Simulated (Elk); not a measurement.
**CdS (Hawleyite): second-harmonic generation and kin**

Wanted: χ(2) of CdS (Hawleyite) below and across the gap.

Program: Elk 11.2.3 (patched build). Level of theory: DFT, PBE, all-electron APW+lo, Dirac cores, scalar-relativistic bands, independent-particle optical response without local fields. Results are calculated unless marked as measured.

## 1. Set-up

It takes space group F-43m (No. 216, cubic). Conventional cell: a = 5.833 Å, b = 5.833 Å, c = 5.833 Å, α = 90.00°, β = 90.00°, γ = 90.00°. Nearest to Cd lie 4 S at 2.53 Å. Nearest to S lie 4 Cd at 2.53 Å. Farther neighbours and most contacts between anions are not listed.

As a file:

```cif
data_structure
_symmetry_space_group_name_H-M 'P 1'
_symmetry_Int_Tables_number 1
_cell_length_a 4.1246
_cell_length_b 4.1246
_cell_length_c 4.1246
_cell_angle_alpha 60.000
_cell_angle_beta 60.000
_cell_angle_gamma 60.000
_cell_volume 49.62
loop_
_atom_site_label
_atom_site_type_symbol
_atom_site_fract_x
_atom_site_fract_y
_atom_site_fract_z
_atom_site_occupancy
Cd1 Cd 0.00000 0.00000 0.00000 1
S2 S 0.75000 0.75000 0.75000 1
```

## 2. Ground state

The self-consistent density comes first; it also tells whether there is a gap, which decides the occupations and the need for a Drude term.

This step: DFT, PBE, all-electron APW+lo, Dirac cores, scalar-relativistic bands, ground state (Elk 11.2.3 (patched build)).

Input file elk.in:

```
tasks
  0
  120

xctype
  20

nempty
  14

lorbcnd
  .true.

rgkmax
  7.0

swidth
  0.0018375

maxscl
  100

epsengy
  1e-05

sppath
  './'

avec
  0.000000000000 5.511386242471 5.511386242471
  5.511386242471 0.000000000000 5.511386242471
  5.511386242471 5.511386242471 0.000000000000

atoms
  2
  'Cd.in'
  1
  0.000000000000 0.000000000000 0.000000000000   0.000 0.000 0.000
  'S.in'
  1
  0.750000000000 0.750000000000 0.750000000000   0.000 0.000 0.000

ngridk
  10 10 10
```

Run with:

```sh
$ OMP_NUM_THREADS=4 elk
```

Numbers of over 12 decimals in the logs are rounded to 6 here.

Log:

```text
┌─────────────────────────┐
│ Elk code version 11.2.3 │
└─────────────────────────┘

All units are atomic (Hartree, Bohr, etc.)

┌─────────────────────────────────────────────────┐
│ Ground-state run starting from atomic densities │
└─────────────────────────────────────────────────┘

Lattice vectors :
   0.000000000       5.511386242       5.511386242
   5.511386242       0.000000000       5.511386242
   5.511386242       5.511386242       0.000000000

Reciprocal lattice vectors :
 -0.5700185970      0.5700185970      0.5700185970
[...]
interstitial                :    2.974959535
 muffin-tins (core leakage)
  species : 1 (Cd)
   atom 1                    :    46.58738908     (  0.3057997054E-03)
  species : 2 (S)
   atom 1                    :    14.43765139     (  0.8864202824E-04)
 total in muffin-tins        :    61.02504047
 total calculated charge     :    63.99928978
 total charge                :    64.00000000
 error                       :   0.7102182657E-03

┌──────────────────────────────┐
│ Self-consistent loop stopped │
└──────────────────────────────┘

Warning : core states of species 1 leak from the muffin-tin :   0.3057997054E-03

Wrote STATE.OUT
[key lines of the parts left out:]
total energy                :     -5995.2602468734
```

It took 15 s on 4 threads of Arm Neoverse V2, shared host; peak memory 0.12 GiB.

This step gave:

| Quantity | Value |
| --- | --- |
| total energy | -5995 Ha |
| Fermi energy | 3.313 eV |
| DOS at the Fermi level | 2.61e-6 states/eV/cell |
| gap on the k-mesh | 1.140 eV |
| direct gap on the mesh | 1.140 eV |

There is a gap, 1.14 eV on this mesh (points off the mesh can give less).

## 3. Independent particles

With the density converged, the vertical transitions are summed over the zone.

This step: DFT, PBE, all-electron APW+lo, Dirac cores, scalar-relativistic bands, independent-particle optical response without local fields (Elk 11.2.3 (patched build)).

elk.in: that of step 2 with these lines changed.

```diff
@@ -1,4 +1,6 @@
 tasks
-  0
-  120
+  121
+
+optcomp
+  1 1
 
@@ -17,9 +19,7 @@
 swidth
-  0.0018375
+  0.0036749
 
-maxscl
-  100
-
-epsengy
-  1e-05
+wplot
+  400 100 0
+  0.0 0.80849
```

Run with:

```sh
$ OMP_NUM_THREADS=4 elk
```

Log:

```text
┌─────────────────────────────────┐
│ Elk code version 11.2.3 started │
└─────────────────────────────────┘

Info(readinput): the functional depends on the density's gradient
 muffin-tin radial points multiplied by    2.00000
 (not where nrmtscf is given)

┌────────────────────┐
│ Current task : 121 │
└────────────────────┘
Info(checkmt): changed muffin-tin radius of species 1 (Cd) from   2.6000 to   2.5583
Info(checkmt): changed muffin-tin radius of species 2 (S) from   2.2000 to   2.1647

Info(dielectric):
 dielectric tensor written to EPSILON_ij.OUT
 optical conductivity written to SIGMA_ij.OUT
 for components
  i = 1, j = 1

┌──────────────────┐
│ Elk code stopped │
└──────────────────┘
```

The job ended after 1.4 s (4 threads; peak memory 0.04 GiB; 5.7 s of CPU time).

Numbers from this step:

```
electronic dielectric constant ε∞, mean over x, y and z (by symmetry where fewer were run) : 6.452
centre of weight of the strongest loss peak in the window                                  : 16.31 eV
```

The Im ε, E ∥ x has structure finer than the step of the table below, so its rows give means over 1 eV, whole bins alone (the curve runs from 0 to 21.9 eV). Peaks (eV: height): 1.2: 1.77, 1.9: 3.00, 3.9: 6.33, 4.2: 6.56, 5.2: 6.28, 6.0: 9.37, 7.6: 8.12.

Sum at mesh points, not converged in k; values under the direct gap are tails of Lorentzian lines. Table of Im ε, E ∥ x by photon energy; means over each step:

| photon energy (eV) | Im ε, E ∥ x |
| --- | --- |
| 1 | 0.569 |
| 2 | 1.55 |
| 3 | 2.50 |
| 4 | 4.63 |
| 5 | 4.79 |
| 6 | 7.97 |
| 7 | 6.70 |
| 8 | 5.90 |
| 9 | 2.68 |
| 10 | 1.68 |
| 11 | 1.61 |
| 12 | 1.29 |
| 13 | 0.917 |
| 14 | 0.951 |
| 15 | 0.764 |
| 16 | 0.552 |
| 17 | 0.517 |
| 18 | 0.418 |
| 19 | 0.371 |
| 20 | 0.529 |
| 21 | 0.416 |

## 4. Second-harmonic generation

The second-order response, which needs sums over three bands.

This step: DFT, PBE, all-electron APW+lo, Dirac cores, scalar-relativistic bands, independent-particle second-harmonic generation (Elk 11.2.3 (patched build)).

elk.in: that of step 3 with these lines changed.

```diff
@@ -1,6 +1,6 @@
 tasks
-  121
+  125
 
 optcomp
-  1 1
+  1 2 3
 
@@ -19,7 +19,7 @@
 swidth
-  0.0036749
+  0.0018375
 
 wplot
-  400 100 0
-  0.0 0.80849
+  240 100 0
+  0.0 0.2205
```

Run with:

```sh
$ OMP_NUM_THREADS=4 elk
```

Log:

```text
┌─────────────────────────────────┐
│ Elk code version 11.2.3 started │
└─────────────────────────────────┘

Info(readinput): the functional depends on the density's gradient
 muffin-tin radial points multiplied by    2.00000
 (not where nrmtscf is given)

┌────────────────────┐
│ Current task : 125 │
└────────────────────┘
Info(checkmt): changed muffin-tin radius of species 1 (Cd) from   2.6000 to   2.5583
Info(checkmt): changed muffin-tin radius of species 2 (S) from   2.2000 to   2.1647

Info(nonlinopt):
 Following the convention in Phys. Rev. B 48, 11705 (1993) and
 Phys. Rev. B 53, 10751 (1996), the second-order response
 functions χ_II(-2ω;ω,ω), η_II(-2ω;ω,ω) and i/2ω σ_II(-2ω;ω,ω)
 were written to the files CHI_II_2WWW_abc.OUT,
 ETA_II_2WWW_abc.OUT and SIGMA_II_2WWW_abc.OUT, respectively

 The total second-order response function χ(-2ω;ω,ω) was
 written to the file CHI_2WWW_abc.OUT

 This was done for Cartesian components :
  a = 1, b = 2, c = 3

┌──────────────────┐
│ Elk code stopped │
└──────────────────┘
```

Run time: 1.5 s. Hardware: 4 threads; peak memory 0.04 GiB; 5.9 s of CPU time.

Read-outs, printed or worked out from the files:

| Item | Value |
| --- | --- |
| largest chi(2) component at low energy | 57.26 pm/V |
| largest chi(2) at a resonance | 982.7 pm/V |

Sum at mesh points, not converged in k. |χ(2)(−2ω;ω,ω)|, xyz against pump photon energy:

| pump photon energy (eV) | \|χ(2)(−2ω;ω,ω)\|, xyz (pm/V) |
| --- | --- |
| 0.2 | 60.4 |
| 0.4 | 76.4 |
| 0.6 | 75.3 |
| 0.8 | 65.4 |
| 1.0 | 37.5 |
| 1.2 | 66.7 |
| 1.4 | 105 |
| 1.6 | 57.5 |
| 1.8 | 32.9 |
| 2.0 | 78.5 |
| 2.2 | 74.5 |
| 2.4 | 50.4 |
| 2.6 | 111 |
| 2.8 | 46.2 |
| 3.0 | 232 |
| 3.2 | 277 |
| 3.4 | 206 |
| 3.6 | 321 |
| 3.8 | 983 |
| 4.0 | 246 |
| 4.2 | 123 |
| 4.4 | 99.1 |
| 4.6 | 22.1 |
| 4.8 | 78.1 |
| 5.0 | 54.6 |
| 5.2 | 61.7 |
| 5.4 | 71.4 |
| 5.6 | 69.2 |
| 5.8 | 157 |

## 5. Outcome

```
electronic dielectric constant ε∞, mean over x, y and z (by symmetry where fewer were run) (independent particles) : 6.45
centre of weight of the strongest loss peak in the window, first axis                                              : 16.3 eV
largest chi(2) component at low energy (second-harmonic generation, xyz)                                           : 57.3 pm/V
```

The largest component at low energy is 57.3 pm/V; the highest resonance of the components run reaches 983 pm/V on the program's fine grid, a height that hangs on mesh and broadening. Excitons and phonon-assisted transitions are missing, and so are local fields; PBE gaps are as a rule too small, which pulls the onset down and ε∞ up. In the base run the sum runs over mesh points 0.19 Å⁻¹ apart with no interpolation, so peaks are partly noise of the mesh; over so small a direct gap single mesh points weigh heavily, so ε∞, n and their changes from run to run can be far off. These are independent-particle sums without local fields or excitons, and a gap that is too small makes χ(2) too large.

[Machine, clock and banner lines and Python warnings are left out of the logs.]

[Logs are printed without paths, hosts, clocks, repeated set-up lines and the standing remarks that a program may print on its own settings, such as how far it seeks lower states.]

[Hosts, paths, dates, database ids (printed as entryN), source tags and the programs' standing remarks are cut or masked in the printed files.]
